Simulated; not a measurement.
# Where Zr_Be puts its levels in the gap of BeH2 (Ibam)

Charge states of Zr_Be in BeH2 (Ibam), set against the band edges. Model: a cell of 72 host atoms with 1 Be taken out and 1 Zr put in.

Method: place-levels on PBEsol runs: charge-transition levels and formation energies with image-charge correction and potential alignment at the atomic sites.

## (1) The structure

The cell holds 72 atoms: 23 Be, 1 Zr and 48 H. Cell: a = 11.555 Å, b = 8.530 Å, c = 9.625 Å, α = 78.8°, β = 46.4°, γ = 54.8°. It derives from BeH2 (space group Ibam). Nearest the centre at fractional (0.125, 0.625, 0.875): Zr5 at 0.00 Å, H37 at 1.44 Å, H65 at 1.44 Å, H33 at 1.44 Å, H28 at 1.44 Å, Be10 at 2.44 Å, Be21 at 2.44 Å, Be20 at 2.44 Å.

Known beforehand: the electronic dielectric constant, (3.63, 3.74, 3.59), and the static one, (4.37, 5.16, 5.26), computed on the host (DFPT, PBEsol).

The cell's shortest repeat is 8.0 Å.

## (2) What was run first

A transition level is the Fermi level at which two charge states cost the same, so each charge needs its own total energy, at its own relaxed structure.

Random displacements of about 0.08 Å break the site symmetry at the start, so that the relaxation can reach a distorted minimum if there is one. Forces are taken at the zone centre alone. The cell holds 1 electron more than the neutral one, with a uniform background that keeps it neutral on the whole. The electron count is odd, so at least one spin is unpaired; this run locks the moment at 1 μB.

One state's input; the others differ in charge, spin, start and seed, and in occupations where the table says so.

Contents of qm1_M1.relax/input.yaml:

```yaml
crystal:
  lattice:
    - [0.0, 8.75735956, 7.53777216]
    - [3.99332615, 0.0, 7.53777216]
    - [3.99332615, 8.75735956, 0.0]
  atoms:
    - { symbol: Be, position: [0.125, 0.625, 0.375] }
    - { symbol: Be, position: [0.375, 0.875, 0.625] }
[... 2 atom lines left out ...]
    - { symbol: Zr, position: [0.125, 0.625, 0.875] }
[... 4 atom lines left out ...]
    - { symbol: Be, position: [0.27468412, 0.72531588, 0.89340938] }
[... 2 atom lines left out ...]
    - { symbol: Be, position: [0.14340938, 0.35659062, 0.02468412] }
[... 6 atom lines left out ...]
    - { symbol: Be, position: [0.85659062, 0.64340938, 0.97531588] }
    - { symbol: Be, position: [0.22531588, 0.77468412, 0.60659062] }
[... 4 atom lines left out ...]
    - { symbol: H, position: [0.41190418, 0.24209117, 0.49854513] }
[... 1 atom line left out ...]
    - { symbol: H, position: [0.91190418, 0.74209117, 0.99854513] }
[... 3 atom lines left out ...]
    - { symbol: H, position: [0.75790883, 0.58809582, 0.15254049] }
    - { symbol: H, position: [0.24854513, 0.59745951, 0.66190418] }
[... 1 atom line left out ...]
    - { symbol: H, position: [0.74854513, 0.09745951, 0.16190418] }
[... 1 atom line left out ...]
    - { symbol: H, position: [0.09745951, 0.74854513, 0.99209117] }
[... 1 atom line left out ...]
    - { symbol: H, position: [0.59745951, 0.24854513, 0.49209117] }
[... 4 atom lines left out ...]
    - { symbol: H, position: [0.96958051, 0.53041949, 0.21069034] }
[... 1 atom line left out ...]
    - { symbol: H, position: [0.46069034, 0.53930966, 0.71958051] }
[... 2 atom lines left out ...]
    - { symbol: H, position: [0.03041949, 0.46958051, 0.78930966] }
[... 3 atom lines left out ...]
    - { symbol: H, position: [0.03930966, 0.96069034, 0.78041949] }
[... 4 atom lines left out ...]
    - { symbol: H, position: [0.40254049, 0.75145487, 0.50790883] }
[... 6 atom lines left out ...]
    - { symbol: H, position: [0.24209117, 0.41190418, 0.84745951] }
[... 1 atom line left out ...]
    - { symbol: H, position: [0.74209117, 0.91190418, 0.34745951] }
[... 1 atom line left out ...]
    - { symbol: H, position: [0.08809582, 0.25790883, 0.00145487] }
[... 2 atom lines left out ...]
    - { symbol: H, position: [0.83809582, 0.00790883, 0.75145487] }
  host:
    repeats: [1, 1, 1]
    atoms:
      - { symbol: Be, position: [0.125, 0.625, 0.375] }
      - { symbol: Be, position: [0.375, 0.875, 0.625] }
      # ... 70 more atoms of the perfect host
total_charge: -1
basis:
  ecutwfc: 420
  xc_grid: 2
hamiltonian:
  xc: pbesol
kpoints:
  mp_grid: { grid: [1, 1, 1] }
magnetization:
  spin_polarized: true
  initial_magnetization: 1
  spin_locking: { lock_magnetization: hard }
scf:
  occupations: { method: fixed }
  max_iter: 80
output:
  forces: true
  charged_corrections:
    epsilon: [3.63, 3.74, 3.59]
    static_epsilon: [4.37, 5.16, 5.26]
    defect_position: [0.125, 0.625, 0.875]
relax:
  f_tol: 0.02
  max_steps: 80
  random_displacement: { amplitude: 0.08, seed: 4187 }
checkpoint:
  write: "../qm1_M1.relax.run"
  compress: false
  write_wavefunctions: true
  write_every: 100000
```

The run is started by

```
$ dft run input.yaml --threads 2 --pin off --max-ram 3768MiB --backend cpu --events-out ev --progress --plain --runs-dir out
```

The run of this state that the levels use, under PBEsol:

Contents of qm1_M1.point/input.yaml:

```yaml
crystal:
  checkpoint: "../qm1_M1.relax.run"
  host: checkpoint
total_charge: -1
basis:
  ecutwfc: 420
  xc_grid: 2
hamiltonian:
  xc: pbesol
kpoints:
  mp_grid: { grid: [1, 1, 1] }
magnetization:
  spin_polarized: true
  initial_magnetization: 1
  spin_locking: { lock_magnetization: hard }
scf:
  occupations: { method: fixed }
  max_iter: 80
output:
  forces: true
  eigenvalues: true
  charged_corrections:
    epsilon: [3.63, 3.74, 3.59]
    static_epsilon: [4.37, 5.16, 5.26]
    defect_position: [0.125, 0.625, 0.875]
  eigenstates: { localisation: true }
  populations: true
  efg: {}
checkpoint:
  read: "../qm1_M1.relax.run"
  write: "../qm1_M1.point.run"
  compress: false
  write_wavefunctions: false
  write_every: 100000
```

Relaxations under PBEsol at the zone centre alone; times on 2 threads of Arm Neoverse V2, shared host:

| charge | moment (μB) | occupations | outcome | steps | largest displacement against the far atoms (Å) | time |
| --- | --- | --- | --- | --- | --- | --- |
| −1 | 1 | fixed | converged | 7 | 0.51 | 46 s |
| 0 | 0 | fixed | converged | 14 | 0.84 | 37 s |
| +1 | 1 | fixed | converged | 11 | 0.80 | 63 s |
| +2 | 0 | fixed | converged | 26 | 1.03 | 65 s |

Single points under PBEsol at the zone centre alone; times on 2 threads of Arm Neoverse V2, shared host:

| charge | moment (μB) | occupations | outcome | time |
| --- | --- | --- | --- | --- |
| −1 | 1 | fixed | converged | 15 s |
| 0 | 0 | fixed | converged | 2.8 s |
| +1 | 1 | fixed | converged | 15 s |
| +2 | 0 | fixed | converged | 2.9 s |

Distances (Å) from Zr5 to the nearest atoms after relaxation with PBEsol:

| charge | moment (μB) | 1. | 2. | 3. | 4. | 5. | 6. |
| --- | --- | --- | --- | --- | --- | --- | --- |
| −1 | 1 | H 1.93 | H 1.93 | H 1.93 | H 1.93 | H 2.38 | H 2.38 |
| 0 | 0 | H 1.90 | H 1.90 | H 1.95 | H 1.96 | H 2.17 | H 2.17 |
| +1 | 1 | H 1.90 | H 1.90 | H 1.94 | H 1.94 | H 2.17 | H 2.17 |
| +2 | 0 | H 1.88 | H 1.88 | H 1.90 | H 1.92 | H 2.10 | H 2.19 |

## (3) Placing the levels, PBEsol

A charged cell interacts with its images and the background, and its potential has another zero than the host's. place-levels removes the first by a point-charge model, screened by the static dielectric constant since the ions have relaxed around the charge, and the second by comparing potentials at atoms far from the defect.

The host is a run of the defect-free crystal in the same cutoffs, grids and k-points, so that basis and sampling errors cancel in part in the differences. Chemical potentials are energies per atom of Be (hcp) and Zr (hcp), run with the same functional and cutoff.

Contents of levels.point.yaml:

```yaml
host:
  run: host.point.run
states: [qm1_M1.point.run, q0.point.run, qp1_M1.point.run, qp2.point.run]
geometry_from:
  qm1_M1.point.run: qm1_M1.relax.run
  q0.point.run: q0.relax.run
  qp1_M1.point.run: qp1_M1.relax.run
  qp2.point.run: qp2.relax.run
  host.point.run: host.relax.run
chemical_potentials:
  Be:
    energy: -90.352386
    dataset: <sha256 of the dataset>
  Zr:
    energy: -4128.634896
    dataset: "<sha256 of the dataset>"
```

The run is started by

```
$ dft place-levels levels.point.yaml -- --threads 2 --pin off --max-ram 3768MiB
```

Numbers of over 12 decimals in the logs are rounded to 6 here.

Output:

```text
[... repeated set-up lines and file paths are left out, and long positions are rounded to six places ...]
(+2/+1) 1.649 eV above the valence edge, 3.350 eV under the conduction edge
(+1/0) 2.809 eV above the valence edge, 2.190 eV under the conduction edge
(0/-1) 4.387 eV above the valence edge, 0.612 eV under the conduction edge
formation energy of charge +2: -3.006 eV with the Fermi level at the valence edge
formation energy of charge +1: -1.357 eV with the Fermi level at the valence edge
formation energy of charge 0: +1.452 eV with the Fermi level at the valence edge
formation energy of charge -1: +5.839 eV with the Fermi level at the valence edge
  edges by pbesol, gap 4.999 eV; the host is sampled to repeats of 7.99 Å
  the defect's cells are sampled to repeats of 7.99 Å, like sampling
  charge +2: -6960.3190 eV with its correction of +2.946 eV, at epsilon [4.37, 5.16, 5.26], aligned at sites: +0.4342 eV, mean over 13 atomic sites at or beyond 3.99 Å from the defect at [0.1250, 0.6250, 0.8750], with +0.000000 for the charge's moments and [...]
  charge +1: -6959.6592 eV with its correction of +1.052 eV, at epsilon [4.37, 5.16, 5.26], aligned at sites: +0.5328 eV, mean over 13 atomic sites at or beyond 3.99 Å from the defect at [0.1250, 0.6250, 0.8750], with +0.000000 for the charge's moments and [...]
  charge 0: +0.000 eV for its dipole among its images, +0.000 omitted
  charge -1: -6954.4421 eV with its correction of -0.199 eV, at epsilon [4.37, 5.16, 5.26], aligned at sites: +0.7184 eV, mean over 13 atomic sites at or beyond 3.99 Å from the defect at [0.1250, 0.6250, 0.8750], with +0.000000 for the charge's moments and [...]
  of the host: its band edges are its mesh's, and a band can turn off it. A run with kpoints.band_path: { path: [VBM, CBM], npoints: 1 } finds the zone's; [...]
  of states[3] (qp2.point.run): how wide its charge is, is not read beside other atoms or cores, and a band state would take no correction. [...]
  of states[2] (qp1_M1.point.run): how wide its charge is, is not read beside other atoms or cores, and a band state would take no correction. [...]
  of states[1] (q0.point.run): its only k-point is the zone centre, where a defect's energies can be off by tenths of an eV or more: see "From the zone centre to a mesh" in the quickstart; [...]
  of states[0] (qm1_M1.point.run): how wide its charge is, is not read beside other atoms or cores, and a band state would take no correction. [...]
```

The job ended after 0.28 s (2 threads of Arm Neoverse V2, shared host).

Levels between the charges placed, in eV above the valence top:

|  | gap (eV) | (+2/+1) | (+1/0) | (0/−1) |
| --- | --- | --- | --- | --- |
| PBEsol | 5.00 | 1.65 | 2.81 | 4.39 |

Corrections by state:

| charge | moment (μB) | image terms and alignment (eV) | band filling (eV) | ε used | over the lowest of its charge, as the program ranks them, band filling apart (eV) |
| --- | --- | --- | --- | --- | --- |
| +2 | 0.0 | 2.946 | - | principal values (4.37, 5.16, 5.26) | 0.000 |
| +1 | 1.0 | 1.052 | - | principal values (4.37, 5.16, 5.26) | 0.000 |
| 0 | 0.0 | 0.000 | - | - | 0.000 |
| −1 | 1.0 | -0.199 | - | principal values (4.37, 5.16, 5.26) | 0.000 |

From the program's caveats on the states, each cut to its opening words:

- charge +2, +1 (1 μB), −1 (1 μB): how wide its charge is, is not read beside other atoms or cores, and a band state would take no correction
- charge +2, +1 (1 μB), 0, −1 (1 μB): its only k-point is the zone centre, where a defect's energies can be off by tenths of an eV or more
- charge +2: its alignment with the host at atomic sites is doubtful: the mean over the far sites moves by +0.1858 eV from their farther parts to their nearer, more than [...]
- charge +2: its alignment with the host at atomic sites is doubtful: the bonds of the host's hydrogens, which are not read, differ in the charged cell from the host's by [...]
- charge +1 (1 μB): its alignment with the host at atomic sites is doubtful: the mean over the far sites moves by +0.1833 eV from their farther parts to their nearer, more than [...]
- charge +1 (1 μB), −1 (1 μB): flagged: stability check not made
- charge 0: its alignment with the host at atomic sites is doubtful: the mean over the far sites moves by +0.1656 eV from their farther parts to their nearer, more than [...]
- charge −1 (1 μB): its alignment with the host at atomic sites is doubtful: the mean over the far sites moves by +0.0969 eV from their farther parts to their nearer, more than [...]
- charge −1 (1 μB): its displacements don't fall off away from the defect: farther atoms stand 0.049 Å off the host's places

Chemical potentials of the elements' reference phases, run alike. Formation energy by charge state (elemental references; gap 5.00 eV):

| charge | at valence top (eV) | at conduction bottom (eV) | correction included (eV) |
| --- | --- | --- | --- |
| +2 | -3.01 | 6.99 | 2.95 |
| +1 | -1.36 | 3.64 | 1.05 |
| 0 | 1.45 | 1.45 | 0.00 |
| −1 | 5.84 | 0.84 | -0.20 |

```tsv
Fermi level (eV)	lowest formation energy (eV)
0.00	-3.01
0.45	-2.10
0.91	-1.19
1.36	-0.28
1.82	0.46
2.27	0.91
2.73	1.37
3.18	1.45
3.64	1.45
4.09	1.45
4.54	1.29
5.00	0.84
```

Transition levels lie at 1.65 eV (+2/+1), 2.81 eV (+1/0) and 4.39 eV (0/−1) above the valence top. The formation energy turns negative for some Fermi levels (elemental references), which would push the Fermi level away from there.

## (4) Another choice

The levels are placed again with one choice changed, to see how much they rest on it.

levels.try1.yaml is levels.point.yaml with these lines changed:

```diff
+epsilon: [3.63, 3.74, 3.59]
+static_epsilon: [3.63, 3.74, 3.59]
```

The run is started by

```
$ dft place-levels levels.try1.yaml -- --threads 2 --pin off --max-ram 3768MiB
```

Output:

```text
(+2/+1) 1.261 eV above the valence edge, 3.738 eV under the conduction edge
(+1/0) 2.679 eV above the valence edge, 2.320 eV under the conduction edge
(0/-1) 4.518 eV above the valence edge, 0.481 eV under the conduction edge
formation energy of charge +2: -2.488 eV with the Fermi level at the valence edge
formation energy of charge +1: -1.227 eV with the Fermi level at the valence edge
formation energy of charge 0: +1.452 eV with the Fermi level at the valence edge
formation energy of charge -1: +5.970 eV with the Fermi level at the valence edge
  edges by pbesol, gap 4.999 eV; the host is sampled to repeats of 7.99 Å
[... the lines on each state left out ...]
```

It took 0.28 s on 2 threads of Arm Neoverse V2, shared host.

The change: the electronic dielectric constant for relaxed ions.

Levels in eV above the valence top; the changed ones are not the defect's:

|  | gap (eV) | (+2/+1) | (+1/0) | (0/−1) |
| --- | --- | --- | --- | --- |
| changed | 5.00 | 1.26 | 2.68 | 4.52 |
| as set up | 5.00 | 1.65 | 2.81 | 4.39 |

The largest shift is 0.39 eV.

## (5) Results

| Item | Value |
| --- | --- |
| gap of the host | 5.00 eV (PBEsol) |
| level (plus 2/plus 1) | 1.65 eV above the valence top |
| level (plus 1/0) | 2.81 eV above the valence top |
| level (0/minus 1) | 4.39 eV above the valence top |
| lowest of the charges placed, just above the valence top (0.02 eV) | +2 |
| lowest of the charges placed, just below the conduction bottom (0.02 eV) | −1 |
| lowest formation energy at mid-gap of the charges run, elemental references | 1.14 eV |

**Reading.** Of the charges placed (−1, 0, +1 and +2), the lowest changes at 1.65 eV (+2/+1), 2.81 eV (+1/0) and 4.39 eV (0/−1) above the valence top, in a gap of 5.00 eV. (+2/+1) lies nearer to a band edge than the share of the finite-size correction in it (1.89 eV), and that correction holds for a localised charge alone. Charges above +2 and below −1 were not placed, so these runs say nothing of levels that involve them. States placed: +2 at 0 μB; +1 at 1 μB; 0 at 0 μB; −1 at 1 μB. Other spin states or structures, where not listed, weren't placed. Corrections reach 2.9 eV, so the cell is small for these charges and their levels are rough. Zr is taken at its element; compounds, which aren't counted here, bound the chemical potentials and would shift these formation energies. The host's edges are those of its k-mesh, which holds the zone centre of the supercell; an edge off that mesh would narrow the gap. The program doubts the alignment of potentials for at least one state, a sign that the cell is small. What this leaves open: sampling at the zone centre alone can move energies of charged and open-shell states by tenths of an eV or more in cells of this size; the images are only 8.0 Å apart; PBEsol makes the gap too small and tends to spread out bound carriers.

[Logs are printed without paths, hosts, clocks, repeated set-up lines and the standing remarks that a program may print on its own settings, such as how far it seeks lower states.]

[Hosts, paths, dates, database ids (printed as entryN), source tags and the programs' standing remarks are cut or masked in the printed files.]

[Where a table of states has a column of steps, it counts the stored structures, which are thinned; the runs took as many ionic steps or more.]

[A defect's name tells the site on which it was built; relaxed atoms can leave that site.]

[For some hosts the program warned that the k-mesh of the response run may be too coarse for force constants and the static dielectric constant; such warnings are not shown here.]
